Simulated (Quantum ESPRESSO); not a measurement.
# Bands by layer and vacuum level of the (110) face of bcc Na (6-atom slab), part 3 of 9

How far below the vacuum do the levels of the (110) face of bcc Na (6-atom slab) lie, and where along the normal do they sit?

Quantum ESPRESSO 7.5; DFT, PBEsol, plane waves, ultrasoft GBRV pseudopotentials, scalar-relativistic.

So far, work function, upper face (eV): step 5 (planar potential and vacuum level) 2.80.

## (6) Projected DOS and spectra

projwfc.x splits the states by atom and shell, which the spectra need, since each shell has its own cross section.

Contents of projwfc.in:

```
&projwfc
  prefix = 'pes'
  outdir = './tmp'
  filpdos = 'pes'
  ngauss = 0
  degauss = 0.01102
  DeltaE = 0.05
  Emin = -30.06
  Emax = 11.94
/
```

Command:

```sh
OMP_NUM_THREADS=1 mpirun -n 4 projwfc.x -in projwfc.in > projwfc.out
```

What it wrote:

```text
[banner, memory and clock lines left out]
Program PROJWFC v.7.5 starts

          URL

     ./tmp/pes.save/

     IMPORTANT: XC functional enforced from input :
     Exchange-correlation= PBESOL
                           (   1   4  10   8   0   0   0)
     Any further DFT definition will be discarded
     Please, verify this is what you really want

     Gaussian broadening (read from input): ngauss,degauss=   0    0.011020

     Calling projwave ....
     one sub-group per band group will be used

     linear algebra parallelized on   4 procs

  Problem Sizes
  natomwfc =           30
  nx       =           15
  nbnd     =           41
  nkstot   =          164
  npwx     =         2677
  nkb      =           78

     Atomic states used for projection
     (read from pseudopotential files):

     state #   1: atom   1 (Na ), wfc  1 (l=0 m= 1)
     state #   2: atom   1 (Na ), wfc  2 (l=1 m= 1)
     state #   3: atom   1 (Na ), wfc  2 (l=1 m= 2)
     state #   4: atom   1 (Na ), wfc  2 (l=1 m= 3)
     state #   5: atom   1 (Na ), wfc  3 (l=0 m= 1)
     state #   6: atom   2 (Na ), wfc  1 (l=0 m= 1)
     state #   7: atom   2 (Na ), wfc  2 (l=1 m= 1)
     state #   8: atom   2 (Na ), wfc  2 (l=1 m= 2)
     state #   9: atom   2 (Na ), wfc  2 (l=1 m= 3)
     state #  10: atom   2 (Na ), wfc  3 (l=0 m= 1)
     state #  11: atom   3 (Na ), wfc  1 (l=0 m= 1)
     state #  12: atom   3 (Na ), wfc  2 (l=1 m= 1)
     state #  13: atom   3 (Na ), wfc  2 (l=1 m= 2)
     state #  14: atom   3 (Na ), wfc  2 (l=1 m= 3)
     state #  15: atom   3 (Na ), wfc  3 (l=0 m= 1)
     state #  16: atom   4 (Na ), wfc  1 (l=0 m= 1)
[...]
state #  23: atom   5 (Na ), wfc  2 (l=1 m= 2)
     state #  24: atom   5 (Na ), wfc  2 (l=1 m= 3)
     state #  25: atom   5 (Na ), wfc  3 (l=0 m= 1)
     state #  26: atom   6 (Na ), wfc  1 (l=0 m= 1)
     state #  27: atom   6 (Na ), wfc  2 (l=1 m= 1)
     state #  28: atom   6 (Na ), wfc  2 (l=1 m= 2)
     state #  29: atom   6 (Na ), wfc  2 (l=1 m= 3)
     state #  30: atom   6 (Na ), wfc  3 (l=0 m= 1)

 k =   0.0000000000  0.0000000000  0.0000000000
==== e(   1) =   -53.07762 eV ====
     psi = 0.496*[#   1]+0.496*[#  26]+0.003*[#   5]+0.003*[#  30]
    |psi|^2 = 1.000
==== e(   2) =   -53.07762 eV ====
     psi = 0.496*[#   1]+0.496*[#  26]+0.003*[#   5]+0.003*[#  30]
    |psi|^2 = 1.000
==== e(   3) =   -52.86562 eV ====
     psi = 0.492*[#  11]+0.492*[#  16]+0.006*[#  15]+0.006*[#  20]
    |psi|^2 = 1.000
==== e(   4) =   -52.86486 eV ====
     psi = 0.497*[#  11]+0.497*[#  16]+0.001*[#  10]+0.001*[#  25]+0.001*[#   6]
          +0.001*[#  21]
    |psi|^2 = 1.000
==== e(   5) =   -52.85738 eV ====
     psi = 0.495*[#   6]+0.495*[#  21]+0.002*[#  10]+0.002*[#  25]+0.001*[#  11]
          +0.001*[#  16]
    |psi|^2 = 1.000
==== e(   6) =   -52.85737 eV ====
     psi = 0.495*[#   6]+0.495*[#  21]+0.002*[#  10]+0.002*[#  25]+0.001*[#  11]
          +0.001*[#  16]
    |psi|^2 = 1.000
==== e(   7) =   -25.17324 eV ====
     psi = 0.499*[#   2]+0.499*[#  27]
    |psi|^2 = 1.000
==== e(   8) =   -25.17323 eV ====
     psi = 0.499*[#   2]+0.499*[#  27]
    |psi|^2 = 1.000
==== e(   9) =   -25.14633 eV ====
     psi = 0.333*[#   4]+0.333*[#  29]+0.167*[#   3]+0.167*[#  28]
    |psi|^2 = 1.000
==== e(  10) =   -25.14633 eV ====
     psi = 0.333*[#   4]+0.333*[#  29]+0.167*[#   3]+0.167*[#  28]
    |psi|^2 = 1.000
==== e(  11) =   -25.14443 eV ====
     psi = 0.333*[#   3]+0.333*[#  28]+0.167*[#   4]+0.167*[#  29]
    |psi|^2 = 1.000
==== e(  12) =   -25.14442 eV ====
     psi = 0.333*[#   3]+0.333*[#  28]+0.167*[#   4]+0.167*[#  29]
    |psi|^2 = 1.000
==== e(  13) =   -24.95957 eV ====
     psi = 0.427*[#  12]+0.427*[#  17]+0.072*[#   7]+0.072*[#  22]
    |psi|^2 = 1.000
==== e(  14) =   -24.94937 eV ====
     psi = 0.254*[#   7]+0.254*[#  22]+0.245*[#  12]+0.245*[#  17]
    |psi|^2 = 1.000
==== e(  15) =   -24.94544 eV ====
     psi = 0.317*[#  14]+0.317*[#  19]+0.158*[#  13]+0.158*[#  18]+0.017*[#   9]
          +0.017*[#  24]+0.008*[#   8]+0.008*[#  23]
    |psi|^2 = 1.000
==== e(  16) =   -24.94088 eV ====
     psi = 0.286*[#  14]+0.286*[#  19]+0.143*[#  13]+0.143*[#  18]+0.047*[#   9]
          +0.047*[#  24]+0.024*[#   8]+0.024*[#  23]
    |psi|^2 = 1.000
[...]
psi = 0.427*[#   7]+0.427*[#  22]+0.072*[#  12]+0.072*[#  17]
[...]
psi = 0.333*[#  13]+0.333*[#  18]+0.167*[#  14]+0.167*[#  19]
[...]
psi = 0.333*[#  13]+0.333*[#  18]+0.167*[#  14]+0.167*[#  19]
[...]
psi = 0.255*[#  12]+0.255*[#  17]+0.245*[#   7]+0.245*[#  22]
[...]
psi = 0.317*[#   9]+0.317*[#  24]+0.158*[#   8]+0.158*[#  23]+0.017*[#  14]
          +0.017*[#  19]+0.008*[#  13]+0.008*[#  18]
[...]
psi = 0.286*[#   9]+0.286*[#  24]+0.143*[#   8]+0.143*[#  23]+0.047*[#  14]
          +0.047*[#  19]+0.024*[#  13]+0.024*[#  18]
[...]
psi = 0.333*[#   8]+0.333*[#  23]+0.167*[#   9]+0.167*[#  24]
[...]
psi = 0.333*[#   8]+0.333*[#  23]+0.167*[#   9]+0.167*[#  24]
[...]
psi = 0.256*[#  15]+0.256*[#  20]+0.180*[#  10]+0.180*[#  25]+0.055*[#   5]
          +0.055*[#  30]+0.005*[#  11]+0.005*[#  16]+0.003*[#   6]+0.003*[#  21]
          +0.001*[#   1]+0.001*[#  26]
[...]
psi = 0.280*[#  10]+0.280*[#  25]+0.161*[#   5]+0.161*[#  30]+0.050*[#  15]
          +0.050*[#  20]+0.004*[#   6]+0.004*[#  21]+0.003*[#   1]+0.003*[#  26]

[...]
psi = 0.237*[#   5]+0.237*[#  30]+0.191*[#  15]+0.191*[#  20]+0.062*[#  10]
          +0.062*[#  25]+0.002*[#   1]+0.002*[#  26]+0.002*[#  11]+0.002*[#  16]

[...]
psi = 0.255*[#   5]+0.255*[#  30]+0.196*[#  15]+0.196*[#  20]+0.039*[#  10]
          +0.039*[#  25]+0.001*[#   1]+0.001*[#  26]
[...]
psi = 0.245*[#  10]+0.245*[#  25]+0.196*[#   5]+0.196*[#  30]+0.044*[#  15]
          +0.044*[#  20]
[...]
psi = 0.205*[#  15]+0.205*[#  20]+0.148*[#  10]+0.148*[#  25]+0.077*[#   5]
          +0.077*[#  30]
[...]
psi = 0.005*[#   5]+0.005*[#  30]
[...]
psi = 0.035*[#  15]+0.035*[#  20]+0.021*[#  10]+0.021*[#  25]+0.001*[#   5]
          +0.001*[#  30]
[...]
psi = 0.002*[#  10]+0.002*[#  25]
[...]
psi = 0.004*[#  15]+0.004*[#  20]+0.001*[#  10]+0.001*[#  25]
[...]
psi = 0.002*[#  10]+0.002*[#  25]
[...]
k =   0.0000000000  0.0589255676  0.0000000000
[...]
+0.001*[#  30]
[...]
psi = 0.002*[#  10]+0.002*[#  25]
[...]
psi = 0.002*[#  10]+0.002*[#  25]
[...]
k =   0.0000000000  0.1178511353  0.0000000000
[...]
+0.001*[#  16]
[...]
+0.001*[#  16]
[...]
psi = 0.499*[#   2]+0.499*[#  27]
[...]
psi = 0.499*[#   2]+0.499*[#  27]
[...]
+0.003*[#  24]+0.002*[#  14]+0.002*[#  19]
[...]
+0.105*[#  19]+0.022*[#  13]+0.022*[#  18]
[...]
+0.067*[#  17]+0.051*[#   7]+0.051*[#  22]+0.029*[#   9]+0.029*[#  24]
          +0.009*[#   8]+0.009*[#  23]
[...]
+0.031*[#  18]+0.026*[#   9]+0.026*[#  24]+0.008*[#   8]+0.008*[#  23]
          +0.006*[#  12]+0.006*[#  17]
[...]
+0.005*[#  24]+0.002*[#   7]+0.002*[#  22]+0.001*[#   8]+0.001*[#  23]

[...]
+0.042*[#  22]+0.008*[#   9]+0.008*[#  24]+0.006*[#  12]+0.006*[#  17]
          +0.001*[#   8]+0.001*[#  23]
[...]
+0.009*[#   8]+0.009*[#  23]
[...]
+0.006*[#  14]+0.006*[#  19]
[...]
+0.006*[#  14]+0.006*[#  19]
[...]
+0.039*[#  25]
[...]
+0.044*[#  20]
[...]
psi = 0.005*[#   5]+0.005*[#  30]
[...]
psi = 0.002*[#  10]+0.002*[#  25]
[...]
psi = 0.002*[#  10]+0.002*[#  25]
[...]
psi = 0.001*[#  10]+0.001*[#  25]
[...]
k =   0.0000000000  0.1767767029  0.0000000000
[...]
+0.127*[#  22]+0.023*[#  13]+0.023*[#  18]
[...]
+0.008*[#   8]+0.008*[#  23]
[...]
+0.001*[#  12]+0.001*[#  17]
[...]
+0.002*[#  18]+0.001*[#  14]+0.001*[#  19]
[...]
k =   0.0000000000  0.2357022706  0.0000000000
[...]
+0.081*[#  22]+0.012*[#  13]+0.012*[#  18]
[...]
+0.009*[#  17]+0.004*[#   9]+0.004*[#  24]
[...]
+0.102*[#  24]+0.004*[#  14]+0.004*[#  19]
[...]
+0.050*[#  17]+0.045*[#  14]+0.045*[#  19]
[...]
k =   0.0000000000  0.2946278382  0.0000000000
[...]
k =   0.0000000000  0.3535534059  0.0000000000
[...]
k =   0.0000000000  0.4124789735  0.0000000000
[...]
k =   0.0000000000  0.4714045412  0.0000000000
[...]
k =   0.0000000000 -0.5303301088  0.0000000000
[...]
k =   0.0555555556  0.0785674040  0.0000000000
[...]
k =   0.0555555556  0.1374929716  0.0000000000
[...]
k =   0.0555555556  0.1964185393  0.0000000000
[...]
k =   0.0555555556  0.2553441069  0.0000000000
[...]
k =   0.0555555556  0.3142696746  0.0000000000
[...]
k =   0.0555555556  0.3731952422  0.0000000000
[...]
+0.033*[#  22]+0.004*[#   9]+0.004*[#  24]
[...]
+0.030*[#  24]+0.007*[#   7]+0.007*[#  22]
[...]
+0.037*[#  19]+0.006*[#  13]+0.006*[#  18]
[...]
+0.020*[#  19]+0.001*[#  12]+0.001*[#  17]
[...]
+0.003*[#   9]+0.003*[#  24
[... cut ...]
 3]+0.497*[#  28]+0.003*[#   4]+0.003*[#  29]
[...]
+0.006*[#  24]+0.003*[#  13]+0.003*[#  18]
[...]
k =   0.4444444444  0.3928369613  0.0000000000
[...]
psi = 0.499*[#   4]+0.499*[#  29]
[...]
psi = 0.499*[#   4]+0.499*[#  29]
[...]
+0.003*[#   8]+0.003*[#  23]
[...]
+0.003*[#  13]+0.003*[#  18]
[...]
+0.002*[#  18]+0.002*[#  23]
[...]
psi = 0.002*[#   5]+0.002*[#  30]
[...]
psi = 0.006*[#   5]+0.006*[#  30]
[...]
psi = 0.002*[#   5]+0.002*[#  30]
[...]
k =   0.4444444444  0.4517625290  0.0000000000
[...]
psi = 0.500*[#   2]+0.500*[#  27]
[...]
psi = 0.500*[#   2]+0.500*[#  27]
[...]
psi = 0.483*[#   3]+0.483*[#  28]+0.017*[#   4]+0.017*[#  29]
[...]
psi = 0.483*[#   4]+0.483*[#  29]+0.017*[#   3]+0.017*[#  28]
[...]
psi = 0.483*[#   4]+0.483*[#  29]+0.017*[#   3]+0.017*[#  28]
[...]
+0.002*[#   9]+0.002*[#  24]
[...]
+0.016*[#  18]+0.007*[#   7]+0.007*[#  22]
[...]
+0.075*[#  17]+0.039*[#  13]+0.039*[#  18]+0.012*[#   7]+0.012*[#  22]
          +0.008*[#   9]+0.008*[#  24]
[...]
+0.014*[#  22]+0.008*[#   9]+0.008*[#  24]+0.004*[#  12]+0.004*[#  17]

[...]
+0.084*[#  22]+0.072*[#   8]+0.072*[#  23]+0.029*[#   9]+0.029*[#  24]
          +0.016*[#  13]+0.016*[#  18]
[...]
+0.037*[#  23]+0.034*[#  14]+0.034*[#  19]+0.010*[#   7]+0.010*[#  22]

[...]
+0.012*[#  22]+0.004*[#   8]+0.004*[#  23]+0.003*[#  14]+0.003*[#  19]
          +0.002*[#  13]+0.002*[#  18]
[...]
+0.116*[#  17]+0.042*[#  14]+0.042*[#  19]+0.014*[#  13]+0.014*[#  18]
          +0.011*[#   8]+0.011*[#  23]
[...]
+0.033*[#  24]+0.005*[#   8]+0.005*[#  23]
[...]
+0.038*[#  19]+0.013*[#  13]+0.013*[#  18]+0.003*[#   9]+0.003*[#  24]

[...]
+0.037*[#  30]+0.001*[#  11]+0.001*[#  16]+0.001*[#   6]+0.001*[#  21]

[...]
+0.036*[#  25]+0.001*[#   1]+0.001*[#  26]
[...]
psi = 0.101*[#  10]+0.101*[#  25]+0.098*[#   5]+0.098*[#  30]+0.016*[#  15]
          +0.016*[#  20]
[...]
psi = 0.044*[#   5]+0.044*[#  30]+0.033*[#  15]+0.033*[#  20]+0.010*[#  10]
          +0.010*[#  25]
[...]
psi = 0.019*[#  15]+0.019*[#  20]+0.012*[#  10]+0.012*[#  25]+0.003*[#   5]
          +0.003*[#  30]
[...]
psi = 0.001*[#  10]+0.001*[#  25]
[...]
psi = 0.035*[#  15]+0.035*[#  20]+0.028*[#   5]+0.028*[#  30]+0.021*[#  10]
          +0.021*[#  25]
[...]
psi = 0.057*[#  10]+0.057*[#  25]+0.041*[#   5]+0.041*[#  30]+0.008*[#  15]
          +0.008*[#  20]
[...]
==== e(  38) =     3.82100 eV ====
     psi = 0.053*[#   5]+0.053*[#  30]+0.037*[#  15]+0.037*[#  20]+0.012*[#  10]
          +0.012*[#  25]
    |psi|^2 = 0.205
==== e(  39) =     3.95983 eV ====
     psi = 0.003*[#   5]+0.003*[#  30]+0.001*[#  15]+0.001*[#  20]
    |psi|^2 = 0.008
==== e(  40) =     4.31838 eV ====
     psi = 0.017*[#  15]+0.017*[#  20]+0.011*[#   5]+0.011*[#  30]+0.010*[#  10]
          +0.010*[#  25]
    |psi|^2 = 0.074
==== e(  41) =     4.39422 eV ====
     psi = 0.039*[#   5]+0.039*[#  30]+0.027*[#  15]+0.027*[#  20]+0.005*[#  10]
          +0.005*[#  25]
    |psi|^2 = 0.143

 k =   0.4444444444  0.5106880966  0.0000000000
==== e(   1) =   -53.07641 eV ====
     psi = 0.497*[#   1]+0.497*[#  26]+0.003*[#   5]+0.003*[#  30]
    |psi|^2 = 1.000
==== e(   2) =   -53.07640 eV ====
     psi = 0.497*[#   1]+0.497*[#  26]+0.003*[#   5]+0.003*[#  30]
    |psi|^2 = 1.000
==== e(   3) =   -52.86424 eV ====
     psi = 0.497*[#  11]+0.497*[#  16]+0.002*[#  15]+0.002*[#  20]
    |psi|^2 = 1.000
==== e(   4) =   -52.86378 eV ====
     psi = 0.495*[#  11]+0.495*[#  16]+0.005*[#  15]+0.005*[#  20]
    |psi|^2 = 1.000
==== e(   5) =   -52.85617 eV
```

It took 3.9 s on 4 MPI ranks of Arm Neoverse V1, shared host; 16 s of CPU time.

Numbers from this step:

```yaml
zero_of_energy: Fermi level
share_of_occupied_states_in_no_projected_shell: 0.005 of the occupied states in the window
dos_at_the_fermi_level: 3.207 states/eV/cell
```

The DOS has structure finer than the step of the table below, so its rows give means over 1 eV, whole bins alone (the curve runs from -27.1 to 3.93 eV). Peaks (eV: height): total -24.9: 92.4; Na 3s 0.3: 2.86; Na 2p -24.9: 92.3.

* holds the states left over by the projection beside any projected weight of its own. DOS against E, zero at the Fermi level; means over each step; values in states/eV/cell:

| E (eV) | total | Na 3s | Na 3p* | Na 2p |
| --- | --- | --- | --- | --- |
| -26 | 0.00474 | 0 | 0 | 0.00473 |
| -25 | 36.0 | 0.0152 | 0 | 36.0 |
| -24 | 0.0260 | 1.0e-5 | 0 | 0.0260 |
| -23 | 0 | 0 | 0 | 0 |
| -22 | 0 | 0 | 0 | 0 |
| -21 | 0 | 0 | 0 | 0 |
| -20 | 0 | 0 | 0 | 0 |
| -19 | 0 | 0 | 0 | 0 |
| -18 | 0 | 0 | 0 | 0 |
| -17 | 0 | 0 | 0 | 0 |
| -16 | 0 | 0 | 0 | 0 |
| -15 | 0 | 0 | 0 | 0 |
| -14 | 0 | 0 | 0 | 0 |
| -13 | 0 | 0 | 0 | 0 |
| -12 | 0 | 0 | 0 | 0 |
| -11 | 0 | 0 | 0 | 0 |
| -10 | 0 | 0 | 0 | 0 |
| -9 | 0 | 0 | 0 | 0 |
| -8 | 0 | 0 | 0 | 0 |
| -7 | 0 | 0 | 0 | 0 |
| -6 | 0 | 0 | 0 | 0 |
| -5 | 0 | 0 | 0 | 0 |
| -4 | 0 | 0 | 0 | 0 |
| -3 | 0.487 | 0.485 | 0.00216 | 0 |
| -2 | 1.65 | 1.63 | 0.0197 | 0 |
| -1 | 2.42 | 2.34 | 0.0811 | 0 |
| 0 | 3.10 | 2.67 | 0.427 | 0 |
| 1 | 3.76 | 1.85 | 1.90 | 0 |
| 2 | 4.35 | 1.29 | 3.06 | 0 |
| 3 | 4.95 | 0.574 | 4.37 | 0 |

Sums over each group's atoms; a table of it gives point samples, which can step over narrow peaks. DOS of the group against E, zero at the Fermi level; 7 of 8 lines; values in states/eV:

| E (eV) | other layers: Na 3s | layer 1: Na 3s | layer 2: Na 3s | layer 3: Na 3s | layer 1: Na 2p | layer 2: Na 2p | layer 3: Na 2p |
| --- | --- | --- | --- | --- | --- | --- | --- |
| -4 | 0 | 0 | 0 | 0 | 0 | 0 | 0 |
| -2 | 0.787 | 0.245 | 0.278 | 0.264 | 0 | 0 | 0 |
| 0 | 1.40 | 0.504 | 0.459 | 0.434 | 0 | 0 | 0 |
| 2 | 0.713 | 0.246 | 0.247 | 0.220 | 0 | 0 | 0 |

Simulated valence spectra by photon energy, shown to 13 eV, since a deeper line would dwarf them at some energies; the 100 % can be that line's tail at the edge; this run's widths, added to any smearing of the DOS itself: Gaussian 0.45 eV, Lorentzian 0.05 eV plus 0.03 an eV of depth. The intensity by binding energy, zero at the Fermi level; values in % of the maximum within 13 eV:

| binding energy (eV) | 21.2 eV | 150 eV | 400 eV | 1486.7 eV | 5414.7 eV |
| --- | --- | --- | --- | --- | --- |
| -1.0 | 0.821 | 9.11 | 4.57 | 1.66 | 1.00 |
| -0.5 | 2.74 | 11.2 | 6.55 | 3.58 | 2.91 |
| 0.0 | 52.5 | 56.9 | 54.2 | 52.5 | 52.1 |
| 0.5 | 99.6 | 99.7 | 99.6 | 99.5 | 99.5 |
| 1.0 | 89.8 | 90.4 | 90.5 | 90.5 | 90.5 |
| 1.5 | 78.0 | 79.8 | 79.5 | 79.2 | 79.2 |
| 2.0 | 61.6 | 65.3 | 64.0 | 63.2 | 63.0 |
| 2.5 | 43.5 | 49.3 | 46.9 | 45.3 | 45.0 |
| 3.0 | 17.9 | 27.1 | 22.5 | 19.6 | 19.0 |
| 3.5 | 2.47 | 14.4 | 7.91 | 3.76 | 2.84 |
| 4.0 | 0.772 | 13.5 | 6.54 | 2.07 | 1.07 |
| 4.5 | 0.450 | 13.9 | 6.52 | 1.81 | 0.752 |
| 5.0 | 0.305 | 14.4 | 6.69 | 1.73 | 0.617 |
| 5.5 | 0.222 | 15.1 | 6.94 | 1.72 | 0.549 |
| 6.0 | 0.170 | 15.8 | 7.25 | 1.75 | 0.513 |
| 6.5 | 0.135 | 16.7 | 7.60 | 1.80 | 0.496 |
| 7.0 | 0.110 | 17.6 | 8.00 | 1.87 | 0.491 |
| 7.5 | 0.0915 | 18.6 | 8.44 | 1.95 | 0.494 |
| 8.0 | 0.0774 | 19.7 | 8.93 | 2.05 | 0.503 |
| 8.5 | 0.0663 | 20.9 | 9.46 | 2.16 | 0.518 |
| 9.0 | 0.0575 | 22.2 | 10.1 | 2.29 | 0.538 |
| 9.5 | 0.0503 | 23.6 | 10.7 | 2.43 | 0.562 |
| 10.0 | 0.0444 | 25.2 | 11.4 | 2.58 | 0.591 |
| 10.5 | 0.0395 | 27.0 | 12.2 | 2.76 | 0.624 |
| 11.0 | 0.0354 | 29.0 | 13.1 | 2.95 | 0.663 |
| 11.5 | - | 31.1 | 14.1 | 3.17 | 0.706 |
| 12.0 | - | 33.6 | 15.2 | 3.41 | 0.756 |
| 12.5 | - | 36.3 | 16.4 | 3.68 | 0.813 |

Maxima picked by a test of local sharpness, so broad peaks and shoulders can be missing; peaks within 0.45 eV of a curve's cut are left out. Valence peaks, by row:

| photon energy (eV) | binding energy (eV) | height (% of the maximum within 13 eV) | main shell | its share (%) |
| --- | --- | --- | --- | --- |
| 21.2 | 0.5478 | 100 | Na 3s | 98.75 |
| 150 | 25 | 28090 | Na 2p | 100 |
| 150 | 0.5478 | 100 | Na 3s | 88.48 |
| 400 | 24.95 | 12719 | Na 2p | 100 |
| 400 | 0.5478 | 100 | Na 3s | 94.81 |
| 1487 | 24.95 | 2839 | Na 2p | 99.99 |
| 1487 | 0.5978 | 100 | Na 3s | 98.84 |
| 5415 | 24.95 | 610.7 | Na 2p | 99.94 |
| 5415 | 0.5978 | 100 | Na 3s | 99.75 |

Sums over each group's atoms; left-over states aren't shared out by site. Site centres, by row:

| group | element | shell | occupied states | centre of occupied part (eV) | centre up to the window's top (eV) |
| --- | --- | --- | --- | --- | --- |
| layer 1 | Na | 3s | 0.9663 | -1.187 | 0.04561 |
| layer 1 | Na | 2p | 6.002 | -25.1 | -25.1 |
| layer 2 | Na | 3s | 0.9598 | -1.376 | -0.0928 |
| layer 2 | Na | 2p | 6.001 | -24.88 | -24.88 |
| layer 3 | Na | 3s | 0.95 | -1.356 | -0.06061 |
| layer 3 | Na | 2p | 5.998 | -24.89 | -24.89 |
| other layers | Na | 3s | 2.876 | -1.306 | -0.0351 |
| other layers | Na | 2p | 18 | -24.95 | -24.95 |

Window up to 3.9 eV. Shell moments, by row:

| element | shell | occupied states an atom | centre of occupied part (eV) | rms width of occupied part (eV) | centre up to the window's top (eV) | rms width up to the window's top (eV) |
| --- | --- | --- | --- | --- | --- | --- |
| Na | 3s | 0.9587 | -1.306 | 1.46 | -0.0351 | 1.83 |
| Na | 2p | 6 | -24.95 | 0.147 | -24.95 | 0.147 |
| Na | 3p* | 0.03675 | -0.6288 | 0.585 | 2.511 | 1.072 |

Recipe: projected DOS times atomic cross section and asymmetry factor (linear light, 10° from the polarisation), occupied states only, Fermi edge at 20 K, a Lorentzian width of 0.05 eV growing by 0.03 eV per eV of binding energy, and a resolution of 0.45 eV. Each atom is damped by exp[−depth/(λ cos θ)], θ = 0° from the normal, λ from the universal curve. Curves are cut 10 eV under the photon energy, above any shell that the free atom's threshold puts out of reach, or at the lower edge of the window: 11.2 eV at 21.2 eV, 27.1 eV at 150 eV, 27.1 eV at 400 eV, 27.1 eV at 1486.7 eV and 27.1 eV at 5414.7 eV. A star in tables and legends marks shells that hold the states left over by the projection (0.5 % of the filled ones), a stand-in for orbitals that the files don't project on. Matrix elements of the solid and inelastic losses aren't modelled, nor non-dipole terms, which matter above 3 keV.

Share of each shell in the spectrum's area (%), by photon energy:

| shell | 21.2 eV | 150 eV | 400 eV | 1486.7 eV | 5414.7 eV |
| --- | --- | --- | --- | --- | --- |
| Na 3s | 99.2 | 0.5 | 1.1 | 5.0 | 19.8 |
| Na 2p | 0.0 | 99.5 | 98.9 | 95.0 | 80.2 |

At the Fermi level the DOS is 3.21 states/eV a cell.

(Continued in part 4 of 9.)

[Logs are printed without paths, hosts, clocks, repeated set-up lines and the standing remarks that a program may print on its own settings, such as how far it seeks lower states.]

[Hosts, paths, dates, database ids (printed as entryN), source tags and the programs' standing remarks are cut or masked in the printed files.]

[Maps of the electrostatic potential energy from the unnamed code leave out the sawtooth potential of an applied field or a dipole correction, so their vacuum need not be flat; work functions include it.]
